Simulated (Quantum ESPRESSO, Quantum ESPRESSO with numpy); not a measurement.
# ZnO (2H polytype, cell built by hand): band edges, effective masses and transport, part 5 of 5

How do electrons and holes move in ZnO (2H polytype, cell built by hand)? Find the band edges, their curvature and the transport coefficients against doping.

Quantum ESPRESSO 7.5; DFT PBEsol, scalar-relativistic, plane waves, GBRV ultrasoft pseudopotentials.

So far, gap on the ground-state mesh (eV): step 2 (a first look on a coarse mesh) 0.664; step 3 (relaxation) 0.723. The relaxed cell has a = 3.231, c = 5.213 Å (conventional setting).

## (7) Effective masses

Central differences along 13 directions give the curvature at each extremum. Two step lengths are used, which the caption names.

Contents of bands.in:

```
&CONTROL
  verbosity = 'high'
  calculation = 'bands'
  prefix      = 'x'
  outdir      = './tmp'
  pseudo_dir  = './pseudo'
/
&SYSTEM
  nbnd = 36
  ibrav       = 0
  nat         = 4
  ntyp        = 2
  ecutwfc     = 45.0
  ecutrho     = 270.0
  occupations = 'fixed'
/
&ELECTRONS
  diago_full_acc = .true.
  diago_thr_init = 1.0d-9
  conv_thr         = 1.0d-12
  mixing_beta      = 0.7
  electron_maxstep = 100
/
ATOMIC_SPECIES
 Zn     65.3800  Zn.upf
 O      15.9990  O.upf
CELL_PARAMETERS angstrom
     3.230972114    0.000000000    0.000000000
    -1.615486057    2.798103930    0.000000000
     0.000000000    0.000000000    5.213460943
ATOMIC_POSITIONS crystal
 Zn     0.333333333   0.666666667  -0.002027197
 Zn     0.666666667   0.333333333   0.497972803
 O      0.333333333   0.666666667   0.377027197
 O      0.666666667   0.333333333   0.877027197
K_POINTS crystal
 106
   0.000000000  0.000000000  0.000000000 1
   0.004113801 -0.002056901  0.000000000 1
   0.000000000  0.003562657  0.000000000 1
   0.000000000  0.000000000  0.006637985 1
   0.002908897  0.001064730  0.000000000 1
   0.002908897 -0.003973627  0.000000000 1
   0.002908897 -0.001454448  0.004693764 1
   0.002908897 -0.001454448 -0.004693764 1
      [... 98 more points cut here ...]
```

Started as:

```bash
$ OMP_NUM_THREADS=1 mpirun -n 4 pw.x -nk 4 -in bands.in > bands.out
```

Log:

```text
[banner, memory and clock lines left out]
Program PWSCF v.7.5

     Atomic positions and unit cell read from directory:
     ./tmp/x.save/

     Message from routine setup:
     using ibrav=0 with symmetry is DISCOURAGED, use correct ibrav instead

     G-vector sticks info

     bravais-lattice index     =            0
     lattice parameter (alat)  =       6.1057  a.u.
     unit-cell volume          =     318.0679 (a.u.)^3
     number of atoms/cell      =            4
     number of atomic types    =            2
     number of electrons       =        52.00
     number of Kohn-Sham states=           36
     kinetic-energy cutoff     =      45.0000  Ry
     charge density cutoff     =     270.0000  Ry
     Exchange-correlation= SLA  PW   PSX  PSC
                           (   1   4  10   8   0   0   0)

     celldm(1)=   6.105652  celldm(2)=   0.000000  celldm(3)=   0.000000
     celldm(4)=   0.000000  celldm(5)=   0.000000  celldm(6)=   0.000000

     crystal axes: (cart. coord. in units of alat)
               a(1) = (   1.000000   0.000000   0.000000 )
               a(2) = (  -0.500000   0.866025   0.000000 )
               a(3) = (   0.000000   0.000000   1.613589 )

     reciprocal axes: (cart. coord. in units 2 pi/alat)
               b(1) = (  1.000000  0.577350 -0.000000 )
               b(2) = (  0.000000  1.154701  0.000000 )
               b(3) = (  0.000000 -0.000000  0.619737 )

     PseudoPot. # 1 for Zn read from file:
     ./pseudo/Zn.upf
     Pseudo is Ultrasoft, Zval = 20.0
     Using radial grid of  943 points,  6 beta functions with:
                l(1) =   0
                l(2) =   0
                l(3) =   1
                l(4) =   1
                l(5) =   2
                l(6) =   2
     Q(r) pseudized with  8 coefficients,  rinner =    1.100   1.100   1.100
                                                       1.100   1.100

     PseudoPot. # 2 for O  read from file:
     ./pseudo/O.upf
     Pseudo is Ultrasoft + core correction, Zval =  6.0
     Using radial grid of  737 points,  5 beta functions with:
                l(1) =   0
                l(2) =   0
                l(3) =   1
                l(4) =   1
                l(5) =   2
     Q(r) pseudized with  8 coefficients,  rinner =    0.900   0.900   0.900
                                                       0.900   0.900

     atomic species   valence    mass     pseudopotential
     Zn               20.00    65.38000     Zn( 1.00)
     O                 6.00    15.99900     O ( 1.00)

     12 Sym. Ops. (no inversion) found ( 6 have fractional translation)

   Cartesian axes

     site n.     atom                  positions (alat units)
         1        Zn     tau(   1) = (  -0.0000000   0.5773503  -0.0032711  )
         2        Zn     tau(   2) = (   0.5000000   0.2886751   0.8035234  )
         3        O      tau(   3) = (  -0.0000000   0.5773503   0.6083669  )
         4        O      tau(   4) = (   0.5000000   0.2886751   1.4151614  )

   Crystallographic axes

     site n.     atom                  positions (cryst. coord.)
         1        Zn     tau(   1) = (  0.3333333  0.6666667 -0.0020272  )
         2        Zn     tau(   2) = (  0.6666667  0.3333333  0.4979728  )
         3        O      tau(   3) = (  0.3333333  0.6666667  0.3770272  )
         4        O      tau(   4) = (  0.6666667  0.3333333  0.8770272  )

     number of k points=   106
                       cart. coord. in units 2pi/alat
        k(    1) = (   0.0000000   0.0000000   0.0000000), wk =   0.0188679
        k(    2) = (   0.0041138  -0.0000000   0.0000000), wk =   0.0188679
        k(    3) = (   0.0000000   0.0041138   0.0000000), wk =   0.0188679
        k(    4) = (   0.0000000   0.0000000   0.0041138), wk =   0.0188679
        k(    5) = (   0.0029089   0.0029089   0.0000000), wk =   0.0188679
        k(    6) = (   0.0029089  -0.0029089   0.0000000), wk =   0.0188679
        [...]

                       cryst. coord.
        k(    1) = (   0.0000000   0.0000000   0.0000000), wk =   0.0188679
        k(    2) = (   0.0041138  -0.0020569   0.0000000), wk =   0.0188679
        k(    3) = (   0.0000000   0.0035627   0.0000000), wk =   0.0188679
        k(    4) = (   0.0000000   0.0000000   0.0066380), wk =   0.0188679
        k(    5) = (   0.0029089   0.0010647   0.0000000), wk =   0.0188679
        k(    6) = (   0.0029089  -0.0039736   0.0000000), wk =   0.0188679
        [...]

     Dense  grid:    23751 G-vectors     FFT dimensions: (  32,  32,  54)

     Smooth grid:    12961 G-vectors     FFT dimensions: (  27,  27,  48)

     Dynamical RAM for                 wfc:       0.89 MB

     Dynamical RAM for     wfc (w. buffer):       0.89 MB

     Dynamical RAM for           str. fact:       0.72 MB

     Dynamical RAM for           local pot:       0.00 MB

     Dynamical RAM for          nlocal pot:       1.53 MB

     Dynamical RAM for                qrad:       2.64 MB

     Dynamical RAM for          rho,v,vnew:       2.35 MB

     Dynamical RAM for           G-vectors:       1.46 MB

     Dynamical RAM for          h,s,v(r/c):       0.24 MB

     Dynamical RAM for          <psi|beta>:       0.03 MB

     Dynamical RAM for                 psi:       1.78 MB

     Dynamical RAM for                hpsi:       1.78 MB

     Dynamical RAM for                spsi:       1.78 MB

     Dynamical RAM for      wfcinit/wfcrot:       1.81 MB

     Dynamical RAM for           addusdens:      17.30 MB

     Check: negative core charge=   -0.000003

     The potential is recalculated from file :
     ./tmp/x.save/charge-density

     Starting wfcs are   34 randomized atomic wfcs +    2 random wfcs

     Band Structure Calculation
     Davidson diagonalization with overlap

     Computing kpt #:     1  of    27 on this pool

     Computing kpt #:     2  of    27 on this pool

     Computing kpt #:     3  of    27 on this pool

     Computing kpt #:     4  of    27 on this pool

     Computing kpt #:     5  of    27 on this pool

     Computing kpt #:     6  of    27 on this pool

     Computing kpt #:     7  of    27 on this pool

     Computing kpt #:     8  of    27 on this pool

     Computing kpt #:     9  of    27 on this pool

     Computing kpt #:    10  of    27 on this pool

     Computing kpt #:    11  of    27 on this pool

     Computing kpt #:    12  of    27 on this pool

     Computing kpt #:    13  of    27 on this pool

     Computing kpt #:    14  of    27 on this pool

     Computing kpt #:    15  of    27 on this pool

     Computing kpt #:    16  of    27 on this pool

[...]
Computing kpt #:    20  of    27 on this pool

     Computing kpt #:    21  of    27 on this pool

     Computing kpt #:    22  of    27 on this pool

     Computing kpt #:    23  of    27 on this pool

     Computing kpt #:    24  of    27 on this pool

     Computing kpt #:    25  of    27 on this pool

     Computing kpt #:    26  of    27 on this pool

     Computing kpt #:    27  of    27 on this pool

     ethr =  1.00E-09,  avg # of iterations = 29.9

     End of band structure calculation

          k = 0.0000 0.0000 0.0000 (  1653 PWs)   bands (ev):

  -114.2864-114.2861 -68.6466 -68.6438 -68.6415 -68.6415 -68.6412 -68.6412
    -9.2520  -8.4855   3.0396   3.0421   3.0421   3.0875   3.2381   3.2381
     4.2610   4.2610   4.4784   4.4784   4.7568   8.0143   8.0143   8.7331
     8.8277   8.8277   9.5505  14.0120  16.9426  21.6961  21.6961  22.7437
    22.9742  22.9742  25.2363  26.9435

          k = 0.0041-0.0000 0.0000 (  1653 PWs)   bands (ev):

  -114.2864-114.2861 -68.6466 -68.6438 -68.6415 -68.6415 -68.6412 -68.6412
    -9.2519  -8.4855   3.0397   3.0420   3.0422   3.0875   3.2381   3.2382
     4.2610   4.2610   4.4784   4.4784   4.7568   8.0138   8.0141   8.7330
     8.8260   8.8276   9.5523  14.0125  16.9426  21.6942  21.6962  22.7441
    22.9730  22.9744  25.2364  26.9419

          k = 0.0000 0.0041 0.0000 (  1653 PWs)   bands (ev):

  -114.2864-114.2861 -68.6466 -68.6438 -68.6415 -68.6415 -68.6412 -68.6412
    -9.2519  -8.4855   3.0397   3.0420   3.0422   3.0875   3.2381   3.2382
     4.2610   4.2610   4.4784   4.4784   4.7568   8.0138   8.0141   8.7330
     8.8260   8.8276   9.5523  14.0125  16.9426  21.6942  21.6962  22.7441
    22.9730  22.9744  25.2364  26.9419

          k = 0.0000 0.0000 0.0041 (  1653 PWs)   bands (ev):

  -114.2864-114.2861 -68.6466 -68.6438 -68.6415 -68.6415 -68.6412 -68.6412
    -9.2519  -8.4856   3.0394   3.0421   3.0421   3.0874   3.2381   3.2381
     4.2611   4.2611   4.4784   4.4784   4.7573   8.0144   8.0144   8.7315
     8.8276   8.8276   9.5522  14.0116  16.9430  21.6961  21.6961  22.7418
    22.9738  22.9738  25.2371  26.9440

     [... levels at further points cut ...]
          k = 0.0089-0.0089-0.0089 (  1649 PWs)   bands (ev):

  -114.2864-114.2861 -68.6466 -68.6438 -68.6415 -68.6415 -68.6412 -68.6412
    -9.2509  -8.4856   3.0395   3.0413   3.0426   3.0878   3.2379   3.2385
     4.2609   4.2611   4.4784   4.4788   4.7592   8.0101   8.0131   8.7237
     8.8133   8.8264   9.5751  14.0155  16.9442  21.6786  21.6972  22.7385
    22.9619  22.9745  25.2414  26.9304

     XML data file, pseudopotentials, collected wavefunctions
```

Run time: 25 s. Hardware: 4 MPI ranks of Intel Xeon at 2.70GHz, shared host; peak memory 0.09 GiB.

Numbers from this step:

```
gap                             : 0.7228 eV
least direct gap at the extrema : 0.7228 eV
```

Principal masses from central differences at 0.008 and 0.03 1/Å; none where several bands meet, where no mass tensor could be fitted or where the gap at the point is too small for a parabola; 0.04 and 0.08 1/Å away from Γ, extrapolated to zero step, since the plane-wave count jumps with k. Band extrema:

```tsv
band	point	k1	k2	k3	valleys in the zone	degeneracy	E - E_VBM (eV)	direct gap there (eV)	m1 (m_e)	m2 (m_e)	m3 (m_e)	DOS mass of one valley (m_e)	conductivity mass (m_e)	non-parabolicity (1/eV)
conduction	Γ	0	0	0	1	1	0.7228	0.7228	0.134	0.134	0.137	0.135	0.135	-
valence	Γ	0	0	0	1	2	0	0.7228	-	-	-	-	-	-
```

Cartesian directions of the cell. Directional masses, by row:

```tsv
band	point	branch from the edge	offset from the edge (eV)	m along 100 (m_e)	m along 010 (m_e)	m along 001 (m_e)	m along 110 (m_e)	m along 101 (m_e)	m along 011 (m_e)	m along 111 (m_e)
conduction	Γ	1	0	0.134	0.134	0.137	0.134	0.136	0.136	0.135
valence	Γ	1	0	2.57	2.57	2.85	2.57	2.71	2.71	2.66
valence	Γ	2	0	0.148	0.148	2.85	0.148	0.284	0.284	0.218
valence	Γ	3	0.0945	2.35	2.35	0.15	2.35	0.28	0.28	0.397
```

Band alignment, in eV, zero at the valence-band maximum:

```tsv
	energy (eV)
conduction Γ	0.72
valence Γ	0.00
valence Γ	0.00
valence Γ	-0.10
```

The refined gap is 0.723 eV, within a few meV of the value on the ground-state mesh.

## (8) Boltzmann transport at constant relaxation time

Boltzmann transport with one relaxation time: doping only moves the chemical potential, and τ drops out of the Seebeck and Hall coefficients.

This step: DFT PBEsol, scalar-relativistic, plane waves, GBRV ultrasoft pseudopotentials (Quantum ESPRESSO with numpy post-processing).

This step gave:

| Property | Result |
| --- | --- |
| hole density-of-states mass at 300 K | 2.98 m_e, all valleys |
| electron density-of-states mass at 300 K | 0.151 m_e, all valleys; rough where light |
| gap used | 0.7228 eV |

Rigid bands, constant relaxation time; rows that the mesh does not resolve are left out; y agrees with x. Transport, by row:

```tsv
T (K)	doping (cm^-3, + holes)	mu - E_VBM (eV)	S x (uV/K)	S z (uV/K)	sigma/tau x (1/(Ω m s))	sigma/tau z (1/(Ω m s))	kappa_e/tau x (W/(m K s))	kappa_e/tau z (W/(m K s))	S² sigma/tau x (W/(m K² s))	S² sigma/tau z (W/(m K² s))	R_H, B along z (cm³/C)	Lorenz number (1e-8 V²/K²)	conductivity mass (m_e)	minority/majority carriers	mean S with tau ~ 1/DOS (uV/K)
300	-1.00e21	1.908	-11.9	-9.5	5.91e19	6.21e19	4.37e14	4.55e14	8.43e9	5.55e9	-0.00627	2.46	0.469	1.10e-33	-0.6
300	-3.00e20	1.403	-15.9	-17.6	2.46e19	2.75e19	1.81e14	1.95e14	6.23e9	8.51e9	-0.0209	2.42	0.331	1.20e-24	-5.9
300	-1.00e20	1.113	-27.1	-27.9	1.08e19	1.12e19	7.75e13	8.22e13	7.95e9	8.75e9	-0.0624	2.4	0.257	2.60e-19	-8.6
300	1.00e17	0.1851	829.9	841.2	1.62e15	1.02e15	8.89e9	6.25e9	1.12e9	7.22e8	109	1.88	1.98	1.40e-8	779.9
300	1.00e18	0.1256	631.6	642.8	1.62e16	1.02e16	8.89e10	6.25e10	6.48e9	4.22e9	10.8	1.88	1.98	1.40e-10	581.6
300	3.00e18	0.097	537	548.3	4.87e16	3.06e16	2.67e11	1.88e11	1.40e10	9.21e9	3.61	1.88	1.98	1.50e-11	487.1
300	1.00e19	0.0654	433.7	445	1.62e17	1.02e17	8.91e11	6.28e11	3.05e10	2.02e10	1.08	1.88	1.98	1.30e-12	384
300	3.00e19	0.0356	340.1	351.6	4.86e17	3.07e17	2.69e12	1.90e12	5.62e10	3.79e10	0.356	1.9	1.98	1.40e-13	290.9
300	1.00e20	-2.00e-4	240.5	252.5	1.61e18	1.03e18	9.15e12	6.49e12	9.29e10	6.54e10	0.103	1.95	1.99	1.10e-14	192.6
300	3.00e20	-0.0413	157.5	170.3	4.68e18	3.09e18	2.86e13	2.06e13	1.16e11	8.97e10	0.0311	2.08	2.04	7.10e-16	111.6
300	1.00e21	-0.1095	91.5	105.2	1.42e19	1.03e19	9.78e13	7.52e13	1.18e11	1.14e11	0.00798	2.34	2.19	1.50e-17	50.6
600	-3.00e20	1.397	-32.8	-34	2.45e19	2.70e19	3.54e14	3.86e14	2.64e10	3.11e10	-0.0209	2.4	0.334	2.50e-12	-9.8
600	-1.00e20	1.104	-54.5	-58.5	1.06e19	1.11e19	1.48e14	1.56e14	3.16e10	3.80e10	-0.0631	2.33	0.261	2.10e-9	-17.5
600	-3.00e19	0.9071	-99.7	-104	3.97e18	3.92e18	5.09e13	5.14e13	3.94e10	4.24e10	-0.211	2.15	0.214	3.20e-7	-49.7
600	-3.00e18	0.7113	-255.5	-259.6	4.67e17	4.46e17	5.24e12	5.15e12	3.05e10	3.00e10	-2.11	1.89	0.184	1.40e-4	-198.2
600	-1.00e18	0.6476	-345.6	-349.8	1.58e17	1.51e17	1.78e12	1.74e12	1.89e10	1.84e10	-6.33	1.88	0.181	0.0014	-286.5
600	-1.00e17	0.5319	-513.6	-521.8	1.83e16	1.73e16	5.17e11	4.31e11	4.83e9	4.72e9	-54.5	4.52	-	0.12	-470.9
600	1.00e17	0.4221	-5	-108.9	3.85e15	3.27e15	1.56e12	1.30e12	95200	38800000	-134	67	-	0.12	-641.8
600	1.00e18	0.3095	706.1	718.5	1.50e16	1.08e16	5.67e11	5.24e11	7.46e9	5.58e9	7.75	6.78	2.08	0.0015	-265
600	3.00e18	0.2527	635.6	656	4.42e16	3.18e16	6.53e11	5.53e11	1.79e10	1.37e10	3	2.58	2.11	1.70e-4	352.9
600	1.00e19	0.1902	534.9	556.2	1.47e17	1.06e17	1.77e12	1.45e12	4.20e10	3.27e10	0.915	2.08	2.12	1.50e-5	453.5
600	3.00e19	0.1325	441	462.4	4.40e17	3.17e17	5.22e12	4.25e12	8.56e10	6.78e10	0.304	2.04	2.12	1.70e-6	380
600	1.00e20	0.0674	339.3	360.7	1.46e18	1.06e18	1.74e13	1.42e13	1.68e11	1.38e11	0.0902	2.05	2.13	1.40e-7	281.1
600	3.00e20	0.0026	250.3	271.6	4.30e18	3.19e18	5.24e13	4.29e13	2.70e11	2.35e11	0.0292	2.09	2.15	1.40e-8	194
600	1.00e21	-0.0851	164.1	184	1.37e19	1.09e19	1.74e14	1.45e14	3.70e11	3.68e11	0.00831	2.15	2.21	7.50e-10	114.9
900	-3.00e20	1.387	-49.3	-50.3	2.42e19	2.66e19	5.16e14	5.56e14	5.88e10	6.75e10	-0.0211	2.35	0.338	4.50e-8	-13.1
900	-1.00e20	1.089	-81.2	-86	1.04e19	1.09e19	2.08e14	2.19e14	6.83e10	8.04e10	-0.0638	2.24	0.268	6.30e-6	-30.6
900	-3.00e19	0.8814	-140.9	-146.5	3.75e18	3.76e18	6.89e13	7.09e13	7.44e10	8.06e10	-0.214	2.06	0.226	3.10e-4	-81.2
900	-1.00e19	0.754	-215.6	-221.2	1.37e18	1.34e18	2.45e13	2.48e13	6.36e10	6.58e10	-0.639	2.01	0.208	0.0047	-153.5
900	-3.00e18	0.6484	-300.3	-307	4.52e17	4.40e17	1.11e13	1.06e13	4.07e10	4.15e10	-2	2.72	-	0.058	-245.1
900	-1.00e18	0.5822	-338.4	-349.6	2.10e17	2.04e17	1.16e13	1.03e13	2.41e10	2.49e10	-4.21	5.96	-	0.3	-312.8
900	-1.00e17	0.54	-320.8	-341.2	1.32e17	1.26e17	1.54e13	1.33e13	1.36e10	1.47e10	-6.35	12.6	-	0.88	-358
900	1.00e17	0.5302	-306.5	-330.2	1.19e17	1.14e17	1.66e13	1.44e13	1.12e10	1.24e10	-6.86	15	-	0.88	-368.2
900	1.00e18	0.4891	-178.4	-221	8.40e16	7.81e16	2.24e13	1.96e13	2.67e9	3.81e9	-8.02	29.1	-	0.31	-412.1
900	3.00e18	0.4273	205.1	154.2	7.35e16	6.36e16	2.55e13	2.37e13	3.09e9	1.51e9	-4	39.4	-	0.063	-467.2
900	1.00e19	0.3383	519.9	522.8	1.48e17	1.20e17	1.46e13	1.42e13	4.01e10	3.28e10	0.369	11.6	2.04	0.0064	-426.9
900	3.00e19	0.253	494.3	512.6	4.18e17	3.34e17	1.16e13	1.04e13	1.02e11	8.77e10	0.269	3.19	2.17	7.20e-4	-8.4
900	1.00e20	0.1575	400.1	420.2	1.38e18	1.10e18	2.57e13	2.14e13	2.21e11	1.95e11	0.0859	2.09	2.19	6.30e-5	279.4
900	3.00e20	0.0664	309.2	328.8	4.10e18	3.33e18	7.37e13	6.07e13	3.92e11	3.59e11	0.0285	2	2.2	6.50e-6	244.7
900	1.00e21	-0.0468	214.9	232	1.34e19	1.13e19	2.43e14	2.01e14	6.17e11	6.06e11	0.00839	2.01	2.23	4.50e-7	161.8
```

Mean of the diagonal. The Seebeck coefficient by p-type doping:

```tsv
p-type doping (cm^-3)	300 K (μV/K)	600 K (μV/K)	900 K (μV/K)
1.0e17	834	-39.6	-314
1.0e18	635	710	-193
3.0e18	541	642	188
1.0e19	437	542	521
3.0e19	344	448	500
1.0e20	244	346	407
3.0e20	162	257	316
1.0e21	96	171	221
```

Table of density of states by energy, zero at the valence-band maximum; read off at these points:

```tsv
energy (eV)	density of states (states/eV/cell)
-1.5	3.56
-1.4	4.34
-1.3	6.58
-1.2	5.18
-1.1	4.98
-1.0	4.61
-0.9	4.06
-0.8	3.50
-0.7	2.90
-0.6	2.33
-0.5	2.03
-0.4	1.74
-0.3	1.37
-0.2	1.04
-0.1	0.604
0.0	0.054
0.1	0
0.2	0
0.3	0
0.4	0
0.5	0
0.6	0
0.7	0
0.8	0.002
0.9	0.009
1.0	0.012
1.1	0.022
1.2	0.0360
1.3	0.036
1.4	0.0530
1.5	0.058
1.6	0.046
1.7	0.0730
1.8	0.076
1.9	0.0810
2.0	0.101
2.1	0.127
2.2	0.116
```

The hot, lightly doped rows show conduction by both carriers. Its onset is set by the gap, which a semilocal level does not get right.

Settings: bands on 18×18×8 points, 1205 star functions (5 a point), sums on 99×99×55; no shift of the gap.

The thermal density-of-states mass of electrons, 0.15 mₑ, agrees with 0.14 mₑ from the curvature and the valley count.

## (9) What came out

```yaml
gap: 0.723 eV, direct
valence_band_maximum: Γ
conduction_band_minimum: Γ
electron_masses_m: 0.134, 0.134, 0.137
hole_masses_along_100_from_the_top_branch_down_m: 2.57, 0.148, 2.35
hole_masses_along_001_from_the_top_branch_down_m: 2.85, 2.85, 0.15
seebeck_coefficient_at_300_k_p_type_1e19_cm_minus3_x_y_z: 434, 434, 445 µV/K
```

ZnO (2H polytype, cell built by hand) has a direct gap of 0.72 eV at this level, from Γ to Γ, with conductivity masses of 0.14 mₑ (from the curvature) for electrons and 2.0 mₑ (thermal average) for holes. The conduction valley is nearly isotropic. The valence top is 2-fold degenerate, so holes have several branches whose masses depend on direction. At 1e20 cm⁻³ and 300 K the power factor over τ is larger for holes, by a factor of 10; equal relaxation times are assumed, which favours heavy bands. At low doping and high temperature, carriers excited across this gap cut the Seebeck coefficient and raise the Lorenz number. In a two-band k·p picture mₑ/m* = 1 + E_P/E_g, which gives a Kane energy of 5 eV: the mass scales with the gap, so a level that opens the gap makes the electrons heavier. Between 1e17 and 1e18 cm⁻³ the Seebeck coefficient of holes falls by 198 µV/K, the (k/e) ln 10 = 198 µV/K a decade of a non-degenerate gas. The Lorenz number goes from 1.88 there (1.86 for one parabolic band at constant τ) to 2.34 at 1e21 cm⁻³, near the degenerate limit of 2.44, in 1e-8 V²/K². Semilocal functionals usually give gaps that are too small, and light masses that are too light along with them. The cell was built by hand with ideal stacking and relaxed free-standing, without a substrate.

Computed beside measured:

| quantity | measured | PBEsol GBRV ultrasoft, Quantum ESPRESSO |
| --- | --- | --- |
| lattice constant a (Å) | 3.24945 | 3.231 (-0.6 %) |
| lattice constant c (Å) | 5.20574 | 5.213 (+0.1 %) |
| band gap (least gap) (eV) | 3.38 | 0.72 (-2.66 eV) |

Measured values from arxiv:0808.0492 (2008) and pmc:10652265 (2023).

Verdict: The lattice constant a is off by -0.6 %: good agreement. The lattice constant c is off by +0.1 %: good agreement. The band gap is off by -2.66 eV: a clear miss. Local and semilocal functionals usually give gaps below the measured ones. Zero-point and thermal motion shift the measured gap. The grades are ours: good and fair within 0.7 and 1.5 % for the lattice constant a and 0.8 and 2 % for the lattice constant c. For lattice constants the calculation has a static lattice, without zero-point motion or thermal expansion (measured at up to 298 K).

[Launcher and loader lines and one remark on files are left out of these logs.]

[Logs are printed without paths, hosts, clocks, repeated set-up lines and the standing remarks that a program may print on its own settings, such as how far it seeks lower states.]

[Hosts, paths, dates, database ids (printed as entryN), source tags and the programs' standing remarks are cut or masked in the printed files.]
